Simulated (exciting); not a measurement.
## RbBr: the Br K edge from the Bethe–Salpeter equation

Aim: the Br K absorption edge of RbBr with the electron–hole interaction treated explicitly, and what each term of the kernel does.

Calculated with exciting sodium; X-ray absorption, core-level Bethe-Salpeter equation, exchange and statically screened direct term, Tamm-Dancoff, all-electron LAPW+lo LDA.

Report form: the programs' logs are mostly left out.

### Step 1. Set-up

Symmetry: Pm-3m, No. 221, cubic system. The conventional cell has a = 4.126 Å, b = 4.126 Å, c = 4.126 Å, α = 90.00°, β = 90.00°, γ = 90.00°. Nearest to Rb lie 8 Br at 3.57 Å. Br has 8 Rb at 3.57 Å nearest. Farther neighbours and most contacts between anions are not listed.

Structure file:

```cif
data_structure
_symmetry_space_group_name_H-M 'Pm-3m'
_symmetry_Int_Tables_number 221
_cell_length_a 4.1261
_cell_length_b 4.1261
_cell_length_c 4.1261
_cell_angle_alpha 90.000
_cell_angle_beta 90.000
_cell_angle_gamma 90.000
_cell_volume 70.24
loop_
_atom_site_label
_atom_site_type_symbol
_atom_site_symmetry_multiplicity
_atom_site_Wyckoff_symbol
_atom_site_fract_x
_atom_site_fract_y
_atom_site_fract_z
_atom_site_occupancy
Rb1 Rb 1 a 0.00000 0.00000 0.00000 1
Br1 Br 1 b 0.50000 0.50000 0.50000 1
```

Differences between curves are given as r.m.s. difference over r.m.s. height.

### Step 2. Ground state

The species files are the program's own, with muffin-tin radii set in the input.

Contents of input.xml:

```
<input>
  <title>RbBr</title>
  <structure speciespath="." autormt="false" epslat="1.0e-5">
    <crystal>
      <basevect>7.7971560646 0.0000000000 0.0000000000</basevect>
      <basevect>0.0000000000 7.7971560646 0.0000000000</basevect>
      <basevect>0.0000000000 0.0000000000 7.7971560646</basevect>
    </crystal>
    <species speciesfile="Rb.xml" rmt="2.464">
      <atom coord="0.0000000000 0.0000000000 0.0000000000"/>
    </species>
    <species speciesfile="Br.xml" rmt="2.300">
      <atom coord="0.5000000000 0.5000000000 0.5000000000"/>
    </species>
  </structure>
  <groundstate do="fromscratch" xctype="LDA_PW" ngridk="4 4 4" rgkmax="7" gmaxvr="14" nempty="8" swidth="0.001" maxscl="100" epsengy="1e-5"/>
</input>
```

The run is started by

```console
$ OMP_NUM_THREADS=1 mpirun -n 4 exciting
```

The job ended after 20 s (4 MPI ranks of Arm Neoverse V2, shared host).

The warnings file holds hints only, no warning.

The mesh shows a gap of 3.68 eV. Core levels (Dirac, from the valence top):

```tsv
atom	level	energy (eV)
Br	2s1/2	-1721.4
Br	2p1/2	-1550.8
Br	2p3/2	-1503.4
Br	3s1/2	-228.7
Br	3p1/2	-169.4
Br	3p3/2	-162.6
```

### Step 3. A richer basis for the empty states

Each species file gets more local orbitals, built from u and its energy derivative at 0.15 Ha and u at 0.9 Ha.

input.xml is that of step 2.

Contents of SPECIES.xml, added lines:

```
<lo l="L">  <!-- L = 0, 1, 2 -->
  <wf matchingOrder="0" trialEnergy="0.1500" searchE="false"/>
  <wf matchingOrder="1" trialEnergy="0.1500" searchE="false"/>
  <wf matchingOrder="0" trialEnergy="0.9000" searchE="false"/>
</lo>
```

The run is started by

```console
$ OMP_NUM_THREADS=1 mpirun -n 4 exciting
```

Wall time 16 s (4 MPI ranks).

Against the first ground state the total energy moves by -2 meV an atom and the gap by 0.00 eV.

### Step 4. Screening, kernels and BSE for Br atom 2

The absorber has 8 Rb at 3.57 Å (cubic, site symmetry m-3m).

Edit input.xml of step 3 so:

```diff
@@ -15,3 +15,20 @@
   </structure>
-  <groundstate do="fromscratch" xctype="LDA_PW" ngridk="4 4 4" rgkmax="7" gmaxvr="14" nempty="8" swidth="0.001" maxscl="100" epsengy="1e-5"/>
+  <groundstate do="skip" xctype="LDA_PW" ngridk="4 4 4" rgkmax="7" gmaxvr="14" nempty="8" swidth="0.001" maxscl="100" epsengy="1e-5"/>
+  <xs xstype="BSE" ngridk="4 4 4" ngridq="4 4 4" vkloff="0.097 0.273 0.493" rgkmax="7" nempty="35" gqmax="3" lmaxapwwf="5" lmaxemat="2" broad="0.04630" tevout="true">
+    <energywindow intv="487.837 489.454" points="439"/>
+    <screening screentype="full" nempty="56"/>
+    <BSE xas="true" xasspecies="2" xasatom="1" xasedge="K" bsetype="singlet" nstlxas="1 31"/>
+    <qpointset>
+      <qpoint>0 0 0</qpoint>
+    </qpointset>
+    <plan>
+      <doonly task="xsgeneigvec"/>
+      <doonly task="writepmatxs"/>
+      <doonly task="scrgeneigvec"/>
+      <doonly task="scrwritepmat"/>
+      <doonly task="screen"/>
+      <doonly task="scrcoulint"/>
+      <doonly task="exccoulint"/>
+    </plan>
+  </xs>
 </input>
```

Contents of input.xml for the last start (plan only):

```
  <plan>
    <doonly task="bse"/>
  </plan>
```

The run is started by

```console
$ OMP_NUM_THREADS=1 mpirun -n 4 exciting
$ OMP_NUM_THREADS=4 exciting
```

Wall time 14 min (4 MPI ranks).

Wall time by task: xsgeneigvec 4.3 s, writepmatxs 6 s, scrgeneigvec 2.8 s, scrwritepmat 2 s, screen 74 s, scrcoulint 3.7 min, exccoulint 8 min, bse 39 s.

The Br K spectrum of Br atom 2 (energy from the Kohn–Sham onset, core level to the lowest empty state found on the meshes used, 13286.72 eV; the ground-state mesh sets it, and the shifted mesh has its lowest transition 0.53 eV above it; Im ε scaled to the maximum of the singlet run; cut below the end of the band set):

```tsv
E (eV)	Im ε
-9.0	0.03
-8.5	0.03
-8.0	0.03
-7.5	0.04
-7.0	0.04
-6.5	0.04
-6.0	0.05
-5.5	0.06
-5.0	0.06
-4.5	0.07
-4.0	0.09
-3.5	0.10
-3.0	0.12
-2.5	0.15
-2.0	0.20
-1.5	0.26
-1.0	0.36
-0.5	0.50
0.0	0.68
0.5	0.87
1.0	0.98
1.5	1.00
2.0	0.99
2.5	0.97
3.0	0.94
3.5	0.86
4.0	0.73
4.5	0.59
5.0	0.47
5.5	0.40
6.0	0.35
6.5	0.34
7.0	0.35
7.5	0.37
8.0	0.36
8.5	0.34
9.0	0.33
9.5	0.33
10.0	0.33
10.5	0.34
11.0	0.37
11.5	0.40
12.0	0.44
12.5	0.46
13.0	0.47
13.5	0.46
14.0	0.46
14.5	0.46
15.0	0.46
15.5	0.48
16.0	0.48
16.5	0.46
17.0	0.42
17.5	0.38
18.0	0.35
18.5	0.33
19.0	0.32
19.5	0.31
20.0	0.31
20.5	0.31
21.0	0.29
21.5	0.27
22.0	0.25
22.5	0.23
```

Maxima (height): 1.4 eV (1.00), 7.6 eV (0.37) and 15.9 eV (0.48).

The Hamiltonian has 3968 rows. The lowest groups of eigenvalues and the brightest ones, on the scale above (the program counts from the shifted mesh's onset, 0.53 eV higher). Core spinors bring spin-forbidden partners, so dark means forbidden by spin or by symmetry, and the shifted mesh splits states that symmetry would keep together:

```tsv
energy (eV)	states within 10 meV	relative strength
-0.821	2	0.0029
-0.172	2	0.21
0.041	2	0.21
0.368	4	0.67
0.515	4	0.027
0.532	2	0.0039
0.591	2	1.00
0.725	2	0.46
0.838	2	0.67
0.926	4	0.80
2.666	4	0.52
3.472	4	0.57
```

### Step 5. Independent particles

Edit input.xml of step 4 so:

```diff
@@ -19,3 +19,3 @@
     <screening screentype="full" nempty="56"/>
-    <BSE xas="true" xasspecies="2" xasatom="1" xasedge="K" bsetype="singlet" nstlxas="1 31"/>
+    <BSE xas="true" xasspecies="2" xasatom="1" xasedge="K" bsetype="IP" nstlxas="1 31"/>
     <qpointset>
@@ -24,9 +24,3 @@
     <plan>
-      <doonly task="xsgeneigvec"/>
-      <doonly task="writepmatxs"/>
-      <doonly task="scrgeneigvec"/>
-      <doonly task="scrwritepmat"/>
-      <doonly task="screen"/>
-      <doonly task="scrcoulint"/>
-      <doonly task="exccoulint"/>
+      <doonly task="bse"/>
     </plan>
```

The run is started by

```console
$ OMP_NUM_THREADS=4 exciting
```

It took 1.5 s on 4 threads.

Maxima (height): 5.4 eV (0.84) and 17.8 eV (0.60). Against the singlet run the r.m.s. difference is 59 %. Moving the earlier curve by +3.3 eV leaves 25 %. The highest maximum lies at 5.4 eV (0.84), against 1.4 eV (1.00).

### Step 6. Exchange alone

Edit input.xml of step 5 so:

```diff
@@ -19,3 +19,3 @@
     <screening screentype="full" nempty="56"/>
-    <BSE xas="true" xasspecies="2" xasatom="1" xasedge="K" bsetype="IP" nstlxas="1 31"/>
+    <BSE xas="true" xasspecies="2" xasatom="1" xasedge="K" bsetype="RPA" nstlxas="1 31"/>
     <qpointset>
```

The run is started by

```console
$ OMP_NUM_THREADS=4 exciting
```

Wall time 45 s (4 threads).

Maxima (height): 5.4 eV (0.84) and 17.8 eV (0.60). The spectrum is that of the independent-particle run within 1 %.

### Step 7. Direct term alone

Edit input.xml of step 6 so:

```diff
@@ -19,3 +19,3 @@
     <screening screentype="full" nempty="56"/>
-    <BSE xas="true" xasspecies="2" xasatom="1" xasedge="K" bsetype="RPA" nstlxas="1 31"/>
+    <BSE xas="true" xasspecies="2" xasatom="1" xasedge="K" bsetype="triplet" nstlxas="1 31"/>
     <qpointset>
```

The run is started by

```console
$ OMP_NUM_THREADS=4 exciting
```

The job ended after 42 s (4 threads).

Maxima (height): 1.4 eV (1.00), 7.6 eV (0.37) and 15.9 eV (0.48). The spectrum is that of the singlet run within 1 %.

### Step 8. Another input

In this try the input is made faulty on purpose, to show what that does.

Edit input.xml of step 7 so:

```diff
@@ -18,4 +18,4 @@
     <energywindow intv="487.837 489.454" points="439"/>
-    <screening screentype="full" nempty="56"/>
-    <BSE xas="true" xasspecies="2" xasatom="1" xasedge="K" bsetype="triplet" nstlxas="1 31"/>
+    <screening screentype="full" nempty="8"/>
+    <BSE xas="true" xasspecies="2" xasatom="1" xasedge="K" bsetype="singlet" nstlxas="1 31"/>
     <qpointset>
@@ -24,3 +24,6 @@
     <plan>
-      <doonly task="bse"/>
+      <doonly task="scrgeneigvec"/>
+      <doonly task="scrwritepmat"/>
+      <doonly task="screen"/>
+      <doonly task="scrcoulint"/>
     </plan>
```

Contents of input.xml for the last start (plan only):

```
  <plan>
    <doonly task="bse"/>
  </plan>
```

The run is started by

```console
$ OMP_NUM_THREADS=1 mpirun -n 4 exciting
$ OMP_NUM_THREADS=4 exciting
```

Wall time 5.1 min (4 MPI ranks).

Wall time by task: scrgeneigvec 4.1 s, scrwritepmat 1.8 s, screen 24 s, scrcoulint 3.8 min, bse 44 s.

The input has a fault: far too few empty states in the screening. The spectrum differs from the singlet run by 8 % r.m.s. The highest maximum lies at 1.0 eV (1.08), against 1.4 eV (1.00). Too few states underscreen, so the attraction is too strong.

```tsv
E (eV)	first run	this run
-9.0	0.03	0.03
-8.0	0.03	0.04
-7.0	0.04	0.04
-6.0	0.05	0.05
-5.0	0.06	0.07
-4.0	0.09	0.10
-3.0	0.12	0.14
-2.0	0.20	0.23
-1.0	0.36	0.43
0.0	0.68	0.82
1.0	0.98	1.08
2.0	0.99	1.01
3.0	0.94	0.90
4.0	0.73	0.67
5.0	0.47	0.44
6.0	0.35	0.34
7.0	0.35	0.34
8.0	0.36	0.35
9.0	0.33	0.32
10.0	0.33	0.33
11.0	0.37	0.36
12.0	0.44	0.43
13.0	0.47	0.46
14.0	0.46	0.45
15.0	0.46	0.45
16.0	0.48	0.46
17.0	0.42	0.40
18.0	0.35	0.33
19.0	0.32	0.30
20.0	0.31	0.29
21.0	0.29	0.27
22.0	0.25	0.24
```

### Step 9. From independent particles to the full kernel

```tsv
level	curve passes 0.15 (eV)	highest maximum (eV)	its height
IP	0.5	5.4	0.84
RPA	0.5	5.4	0.84
direct only	-2.5	1.4	1.00
singlet	-2.5	1.4	1.00
```

```tsv
E (eV)	IP	RPA	direct only	singlet
-9.0	0.02	0.02	0.03	0.03
-8.0	0.02	0.02	0.03	0.03
-7.0	0.02	0.02	0.04	0.04
-6.0	0.02	0.02	0.05	0.05
-5.0	0.03	0.03	0.06	0.06
-4.0	0.03	0.03	0.09	0.09
-3.0	0.04	0.04	0.12	0.12
-2.0	0.06	0.06	0.20	0.20
-1.0	0.08	0.08	0.36	0.36
0.0	0.12	0.12	0.68	0.68
1.0	0.20	0.20	0.98	0.98
2.0	0.33	0.33	0.99	0.99
3.0	0.46	0.46	0.94	0.94
4.0	0.60	0.60	0.73	0.73
5.0	0.80	0.80	0.47	0.47
6.0	0.76	0.76	0.35	0.35
7.0	0.51	0.51	0.35	0.35
8.0	0.42	0.42	0.36	0.36
9.0	0.42	0.42	0.33	0.33
10.0	0.38	0.38	0.33	0.33
11.0	0.34	0.34	0.37	0.37
12.0	0.33	0.33	0.44	0.44
13.0	0.39	0.39	0.47	0.47
14.0	0.44	0.44	0.46	0.46
15.0	0.47	0.47	0.46	0.46
16.0	0.49	0.49	0.48	0.48
17.0	0.57	0.57	0.42	0.42
18.0	0.60	0.60	0.35	0.35
19.0	0.54	0.54	0.32	0.32
20.0	0.49	0.49	0.31	0.31
21.0	0.49	0.49	0.29	0.29
22.0	0.49	0.49	0.25	0.25
```

### Step 10. Results

| Property | Result |
| --- | --- |
| absorber and edge | Br K, atom 2 |
| surroundings | 8 Rb at 3.57 Å (cubic, site symmetry m-3m) |
| first bright state | -0.17 eV from the Kohn–Sham onset, on this mesh |
| highest maximum | 1.4 eV |
| cost of the BSE run | 14 min on 4 MPI ranks of Arm Neoverse V2, shared host; the last task ran on as many threads |

**Reading.** Is a core exciton bound? Undecided on this mesh: the first bright state (over 5 % of the brightest) lies at -0.17 eV from the Kohn–Sham onset and at -0.70 eV from the lowest bare transition of its own mesh; weaker or dark states reach down to -0.82 eV. Exchange alone changes the independent-particle spectrum by 0.0 % r.m.s. Leaving exchange out of the full kernel changes the spectrum by 0.0 % r.m.s. Binding energies aren't converged on 64 k points, and fine structure above the first lines is partly noise of the mesh. The kernel cutoff is low for a compact core orbital, so the effect of exchange is a lower bound. The zero comes from the unshifted 4×4×4 ground-state mesh; it is exact only where the band minimum lies on that mesh. The Kohn–Sham onset, 13287 eV, is no photon energy: the scale needs a rigid shift. Bands and screening come from semilocal DFT, whose small gap overscreens. Vibrations and energy-dependent lifetimes are left out. The structure is a Materials Project entry, computed there, and may be a hypothetical form.

[Logs are printed without paths, hosts, clocks, repeated set-up lines and the standing remarks that a program may print on its own settings, such as how far it seeks lower states.]

[Hosts, paths, dates, database ids (printed as entryN), source tags and the programs' standing remarks are cut or masked in the printed files.]
